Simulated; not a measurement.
# Angle-resolved view of bilayer T-NiO2, part 3 of 4

How far below the vacuum do the levels of bilayer T-NiO2 lie, and where along the normal do they sit?

DFT, LDA+U, plane-wave PAW, default files, scalar-relativistic.

So far. Step 2 (The crystal that the slab is cut from): The starting moments died away, so the state found is non-magnetic.

**4. Layer-resolved bands, DOS and potential (continued)**

Peaks of A(k,E) at the labelled points: for each region the eleven nearest the zero at most, each over 6 % of that point's highest, and the highest may be left out; weight and spread sum the levels within three half widths or 0.3 eV, so near peaks share levels. Peaks of the spectral function, the first 40 of 80 rows:

```csv
point,weight on,E (eV),A (1/eV),weight near the peak,rms spread of levels (eV)
K,total,-5.33,5.38,4,0.197
K,total,-4.93,5.55,4,0.197
K,total,-4.13,11,8,0.163
K,total,-3.81,12.71,12,0.234
K,total,-3.61,11.99,8,0.123
K,total,-2.83,5.682,2,0
K,total,-2.37,6.045,2,0
K,total,-1.87,11.12,8,0.141
K,total,-1.63,10.84,8,0.141
K,total,1.59,9.624,8,0.197
K,total,1.97,9.621,8,0.197
K,top,-5.33,1.612,1.251,0.196
K,top,-4.93,1.958,1.251,0.196
K,top,-4.13,4.946,3.485,0.162
K,top,-3.81,5.263,5.189,0.238
K,top,-3.61,5.037,3.325,0.123
K,top,-2.83,1.919,0.653,0
K,top,-2.35,1.827,0.54,0
K,top,-1.87,4.207,3.097,0.141
K,top,-1.63,4.23,3.097,0.141
K,top,1.59,3.987,3.211,0.197
K,top,1.97,3.732,3.211,0.197
K,middle,-5.33,2.36,1.642,0.194
K,middle,-4.95,1.83,1.642,0.194
K,middle,-4.13,1.501,1.27,0.154
K,middle,-3.81,2.461,1.935,0.211
K,middle,-3.61,2.159,1.498,0.122
K,middle,-2.83,1.966,0.732,0
K,middle,-2.37,2.575,0.983,0
K,middle,-1.87,3.04,2.034,0.14
K,middle,-1.63,2.67,2.034,0.14
K,middle,1.59,1.949,1.831,0.195
K,middle,1.97,2.467,1.831,0.195
Γ,total,-6.91,5.169,2,0
Γ,total,-6.17,19.87,10,0.048
Γ,total,-4.03,17.14,8,0.006
Γ,total,-1.95,5.023,2,0
Γ,total,-0.95,18.63,12,0.11
Γ,total,-0.19,5.263,2,0
Γ,top,-6.91,2.003,0.756,0
```

The DOS has structure finer than the step of the table below, so its rows give means over 1 eV, whole bins alone (the curve runs from -21.2 to 9.18 eV). Peaks (eV: height): total -17.0: 8.93, -4.7: 9.15, -4.2: 9.22, 2.3: 8.33; O 2p -1.6: 5.71, -0.9: 6.12, 1.7: 4.35, 2.3: 5.02; Ni 3d -5.8: 3.45, -4.7: 5.74, -4.2: 6.06, 1.7: 3.44; O 2s -17.0: 8.00; Ni 4s -19.1: 0.358, -18.8: 0.366, -4.7: 0.191, 8.6: 0.145.

* holds the states left over by the projection beside any projected weight of its own. The DOS by E, zero at the valence-band maximum; means over each step; values in states/eV/cell:

```csv
E (eV),total,O 2p,Ni 3d,O 2s,Ni 4s,Ni 4p*
-20,0.0171,4.8e-4,1.8e-4,0.0101,0.00633,5.4e-6
-19,0.976,0.0376,0.0111,0.644,0.280,0.00165
-18,1.94,0.0757,0.0461,1.58,0.227,0.00619
-17,4.94,0.0674,0.355,4.46,0.0345,0.00846
-16,0.129,4.2e-4,0.00375,0.124,6.2e-5,2.2e-4
-15,0,0,0,0,0,0
-14,0,0,0,0,0,0
-13,0,0,0,0,0,0
-12,0,0,0,0,0,0
-11,0,0,0,0,0,0
-10,0,0,0,0,0,0
-9,0,0,0,0,0,0
-8,0.317,0.135,0.163,0.00521,0.0125,0.00138
-7,3.42,1.35,1.95,0.0472,0.0437,0.0228
-6,4.25,1.55,2.57,0.0807,0.0293,0.0205
-5,6.60,2.36,4.03,0.0560,0.116,0.0282
-4,5.89,2.05,3.66,0.105,0.0461,0.0337
-3,3.98,2.15,1.59,0.0819,0.111,0.0397
-2,5.59,3.87,1.48,0.142,0.0368,0.0613
-1,5.08,4.23,0.737,0.0611,0.00612,0.0470
0,0.873,0.789,0.0640,0.0123,0.00230,0.00508
1,0.944,0.457,0.436,0.0424,8.0e-4,0.00721
2,6.77,3.86,2.74,0.123,0.00276,0.0393
3,0.289,0.177,0.111,1.7e-4,1.9e-5,8.3e-4
4,0,0,0,0,0,0
5,0,0,0,0,0,0
6,0,0,0,0,0,0
7,1.1e-4,0,0,1.7e-5,3.0e-5,6.7e-5
8,0.337,0.00639,1.0e-4,0.0286,0.0648,0.238
```

Sums over each group's atoms; a table of it gives point samples, which can step over narrow peaks. DOS of the group against E, zero at the valence-band maximum; 7 of 12 lines; values in states/eV:

```csv
E (eV),layer 2: Ni 3d,other layers: Ni 3d,layer 1: O 2p,other layers: O 2p,layer 3: O 2p,middle: O 2p,layer 2: Ni 4s
-20,0,0,0,0,0,0,0
-19,0.00610,0.00610,0.0103,0.0103,0.0106,0.0106,0.159
-18,0.0186,0.0186,0.0179,0.0179,0.0190,0.0190,0.116
-17,0.338,0.338,0.0207,0.0207,0.0197,0.0197,0.0113
-16,0,0,0,0,0,0,0
-15,0,0,0,0,0,0,0
-14,0,0,0,0,0,0,0
-13,0,0,0,0,0,0,0
-12,0,0,0,0,0,0,0
-11,0,0,0,0,0,0,0
-10,0,0,0,0,0,0,0
-9,0,0,0,0,0,0,0
-8,0.00202,0.00202,7.9e-4,7.9e-4,9.6e-4,9.6e-4,1.8e-4
-7,1.18,1.18,0.355,0.355,0.484,0.484,0.0226
-6,1.37,1.37,0.393,0.393,0.419,0.419,0.0173
-5,2.26,2.26,0.567,0.567,0.663,0.663,0.0722
-4,1.85,1.85,0.477,0.477,0.475,0.475,0.0152
-3,0.770,0.770,0.539,0.539,0.528,0.528,0.0561
-2,0.776,0.776,0.797,0.797,1.06,1.06,0.0202
-1,0.405,0.405,1.51,1.51,1.19,1.19,0.00222
0,0.0370,0.0370,0.137,0.137,0.371,0.371,0.00232
1,0.0358,0.0358,0.0199,0.0199,0.0128,0.0128,1.2e-4
2,1.31,1.31,0.895,0.895,1.01,1.01,0.00131
3,3.3e-4,3.3e-4,2.6e-4,2.6e-4,2.7e-4,2.7e-4,0
4,0,0,0,0,0,0,0
5,0,0,0,0,0,0,0
6,0,0,0,0,0,0,0
7,0,0,0,0,0,0,0
8,4.2e-5,4.2e-5,0.00170,0.00170,0.00272,0.00272,0.0503
9,2.4e-4,2.4e-4,0.00299,0.00299,0.00335,0.00335,0.0508
```

Simulated valence spectra by photon energy, shown to 13 eV, since a deeper line would dwarf them at some energies; the 100 % can be that line's tail at the edge; this run's widths, added to any smearing of the DOS itself: Gaussian 0.35 eV, Lorentzian 0.2 eV. The intensity by binding energy, zero at the valence-band maximum; values in % of the maximum within 13 eV:

```csv
binding energy (eV),21.2 eV,40.8 eV,900 eV,1486.7 eV,9251.7 eV
-1,1.77,1.76,0.768,0.793,1.10
0,21.4,19.9,4.61,4.76,7.26
1,96.3,93.7,25.6,25.8,28.7
2,81.3,81.6,41.1,42.7,60.6
3,49.7,52.9,40.6,42.0,69.3
4,50.9,62.2,83.4,83.5,73.9
5,59.2,71.2,92.7,92.5,92.1
6,39.5,47.4,60.9,61.2,56.9
7,34.5,40.0,47.1,47.3,46.0
8,3.54,4.07,4.56,4.68,6.64
9,0.801,0.942,1.10,1.17,1.86
10,0.450,0.542,0.663,0.741,1.57
11,0.301,0.382,0.511,0.613,1.71
12,-,0.305,0.474,0.617,2.15
```

Maxima picked by a test of local sharpness, so broad peaks and shoulders can be missing; peaks within 0.45 eV of a curve's cut are left out. Valence peaks, by row:

```csv
photon energy (eV),binding energy (eV),height (% of the maximum within 13 eV),main shell,its share (%)
21.2,6.845,36.19,O 2p,87.66
21.2,4.645,63.06,O 2p,86.17
21.2,1.595,100,O 2p,96.94
21.2,1.045,97.14,O 2p,98.24
40.8,17.04,37.08,O 2s,89.06
40.8,6.845,42.23,O 2p,68.91
40.8,4.695,76.29,O 2p,66.35
40.8,1.595,100,O 2p,90.56
40.8,1.045,94.56,O 2p,94.53
900,16.99,142.8,O 2s,93.32
900,6.845,50.73,Ni 3d,91.91
900,5.745,64.85,Ni 3d,91.4
900,4.745,98.88,Ni 3d,92.85
900,4.295,100,Ni 3d,92.65
900,2.845,41.21,Ni 3d,81.65
900,1.745,44.54,Ni 3d,74.69
1487,17.04,231.3,O 2s,95.78
1487,6.845,50.68,Ni 3d,89.81
1487,5.745,65.22,Ni 3d,88.72
1487,4.745,98.89,Ni 3d,90.62
1487,4.295,100,Ni 3d,90.43
1487,2.845,42.84,Ni 3d,76.66
1487,1.745,45.98,Ni 3d,70.62
9252,17.04,1139,O 2s,98.49
9252,6.995,46.14,Ni 3d,42.86
9252,5.795,61.44,Ni 3d,43.88
9252,4.745,100,Ni 3d,41.78
9252,2.795,72.47,Ni 4s,43.5
9252,1.895,61.88,O 2s,52.49
```

From the valence-band maximum. Table of planar mean, electrostatic potential by z:

```csv
z (Å),"planar mean, electrostatic potential (eV)"
0,8.48
1,8.48
2,8.48
3,8.48
4,8.48
5,8.48
6,8.45
7,7.37
8,-8.37
9,-15.0
10,-1.77
11,6.79
12,-9.32
13,-14.4
14,-0.425
15,8.29
16,8.48
17,8.48
18,8.48
19,8.48
20,8.48
21,8.48
```

The intensity has structure finer than the step of the table below, so its rows give means over 1 eV, whole bins alone (the curve runs from -21.2 to 1.38 eV). Peaks (eV: height): O K -4.6: 56.4, -1.5: 99.9; O K, E along x -4.6: 74.3, -2.7: 75.0, -1.2: 77.5; O K, E along y -4.6: 74.3, -2.7: 75.0, -1.2: 77.5; O K, E along z -5.8: 33.6, -1.6: 157; Ni L-alpha -4.6: 99.9.

Shapes are the site's partial DOS without matrix elements, which overweights lines from ligand s bands. Table of intensity by emission energy less the core level's binding energy, zero at the valence-band maximum; means over each step; values in % of the unpolarised maximum:

```csv
emission energy less the core level's binding energy (eV),O K,"O K, E along x","O K, E along y","O K, E along z",Ni L-alpha
-20,0.117,0.0560,0.0560,0.240,0.276
-19,0.852,0.274,0.274,2.01,0.647
-18,1.66,0.796,0.796,3.40,2.17
-17,1.42,0.612,0.612,3.04,6.16
-16,0.161,0.101,0.101,0.281,1.50
-15,0.0970,0.0911,0.0911,0.109,0.521
-14,0.107,0.107,0.107,0.106,0.475
-13,0.129,0.133,0.133,0.120,0.545
-12,0.165,0.173,0.173,0.148,0.693
-11,0.224,0.238,0.238,0.195,0.958
-10,0.335,0.361,0.361,0.283,1.47
-9,0.620,0.677,0.677,0.506,2.81
-8,5.38,6.13,6.13,3.87,11.6
-7,27.9,29.7,29.7,24.1,43.4
-6,34.8,37.0,37.0,30.4,63.3
-5,50.9,64.6,64.6,23.4,90.8
-4,45.7,59.4,59.4,18.2,81.8
-3,48.4,62.4,62.4,20.3,43.8
-2,82.1,66.1,66.1,114,35.1
-1,87.7,63.8,63.8,135,20.4
0,22.6,10.3,10.3,47.1,5.25
```

Sums over each group's atoms; left-over states aren't shared out by site. Site centres, by row:

```csv
group,element,shell,occupied states,centre of occupied part (eV),centre up to the window's top (eV)
layer 1,O,2s,1.852,-16.27,-15.68
layer 1,O,2p,4.673,-3.211,-2.206
layer 2,Ni,4s,0.476,-12.49,-9.63
layer 2,Ni,3d,8.335,-4.842,-3.731
layer 3,O,2s,1.854,-16.33,-15.76
layer 3,O,2p,4.663,-3.351,-2.307
middle,O,2s,1.854,-16.33,-15.76
middle,O,2p,4.663,-3.351,-2.307
other layers,Ni,4s,0.476,-12.49,-9.63
other layers,Ni,3d,8.335,-4.842,-3.731
other layers,O,2s,1.852,-16.27,-15.68
other layers,O,2p,4.673,-3.211,-2.206
```

The broadened DOS, unweighted empty DOS by E, zero at the valence-band maximum; read off at these points:

```csv
E (eV),"broadened DOS, unweighted empty DOS (states/eV/cell)"
-0.97,0
-0.67,0
-0.47,0
-0.17,0
0.03,0
0.33,2.6e-4
0.53,0.00561
0.83,0.157
1.13,1.22
1.33,2.95
1.63,6.06
1.83,6.92
1.93,6.96
2.13,6.66
2.33,5.48
2.63,2.00
2.93,0.221
3.13,0.0241
3.43,2.6e-4
3.63,0
3.93,0
4.13,0
4.43,0
4.63,0
4.93,0
5.23,0
5.43,0
5.73,0
5.93,0
6.23,0
6.43,0
6.73,0
7.03,2.1e-4
7.23,0.00278
7.53,0.0469
7.73,0.157
8.03,0.385
8.23,0.496
8.53,0.652
```

The spectra weight each projected shell by its atomic cross section (Dirac–Hartree–Slater) and angular factor, for linear light with the analyser at 0° from the polarisation. Broadening, on top of any smearing of the DOS itself: a Gaussian of 0.35 eV and a Lorentzian of 0.2 eV plus 0 times the binding energy (full widths), Fermi edge at 77 K. Each atom is damped by exp[−depth/(λ cos θ)], θ = 30° from the normal, λ from the universal curve. Curves are cut 10 eV under the photon energy, above any shell that the free atom's threshold puts out of reach, or at the lower edge of the window: 11.2 eV at 21.2 eV, 21.2 eV at 40.8 eV, 21.2 eV at 900 eV, 21.2 eV at 1486.7 eV and 21.2 eV at 9251.7 eV. A star in tables and legends marks shells that hold the states left over by the projection (0.5 % of the filled ones), a stand-in for orbitals that the files don't project on. Dipole terms alone, which is rough above 3 keV; no background, satellites or final-state effects.

Share of each shell in the spectrum's area (%), by photon energy:

```csv
shell,21.2 eV,40.8 eV,900 eV,1486.7 eV,9251.7 eV
O 2s,0.0,9.3,33.6,45.8,77.7
O 2p,92.3,71.9,5.2,3.9,0.8
Ni 4s,0.0,0.2,1.2,2.3,13.9
Ni 3d,7.6,18.6,59.9,47.9,7.5
```

Regions along c: top from 12.1 to 17.6 Å, middle from 9.2 to 12.1 Å. The top region's edge passes close to a layer, so the weights are only a guide.

States with weight above 0.08 nearest the zero at K of the zone, within the window kept, -7.4 to 2.2 eV (levels that the program groups as degenerate share a row):

```csv
E (eV),"weight, total","weight, top","weight, middle",spin
-2.37,1.00,0.27,0.49,down
-2.37,1.00,0.27,0.49,up
-1.89,2.00,0.76,0.55,down
-1.89,2.00,0.76,0.55,up
-1.61,2.00,0.79,0.47,down
-1.61,2.00,0.79,0.47,up
1.57,2.00,0.84,0.39,down
1.57,2.00,0.84,0.39,up
1.97,2.00,0.77,0.53,down
1.97,2.00,0.77,0.53,up
```

States with weight above 0.08 nearest the zero at Γ of the zone, within the window kept, -7.4 to 2.2 eV (levels that the program groups as degenerate share a row):

```csv
E (eV),"weight, total","weight, top","weight, middle",spin
-1.15,1.00,0.47,0.07,down
-1.15,1.00,0.47,0.07,up
-1.14,1.00,0.47,0.08,down
-1.14,1.00,0.47,0.08,up
-0.98,2.00,0.58,0.90,down
-0.98,2.00,0.58,0.90,up
-0.88,2.00,0.59,0.87,down
-0.88,2.00,0.59,0.87,up
-0.20,1.00,0.23,0.61,down
-0.20,1.00,0.23,0.61,up
```

The largest force component on a free atom is 0.081 eV/Å. The relaxation held a dispersion term that this run leaves out, so the two needn't agree; the term doesn't enter the levels. The starting moments died away, so the state found is non-magnetic.

Run time: 14 s on 4 threads of Arm Neoverse V2, shared host (SCF, states at listed k-points, fields at the nuclei and DOS, LDA+U, spin-polarised, NiO2, 6 atoms, k-mesh 12×12×1, cutoff 420 eV).

[end of part 3 of 4]

[Logs are printed without paths, hosts, clocks, repeated set-up lines and the standing remarks that a program may print on its own settings, such as how far it seeks lower states.]

[Hosts, paths, dates, database ids (printed as entryN), source tags and the programs' standing remarks are cut or masked in the printed files.]

[Maps of the electrostatic potential energy from the program leave out the sawtooth potential of an applied field or a dipole correction, so their vacuum need not be flat; work functions include it.]
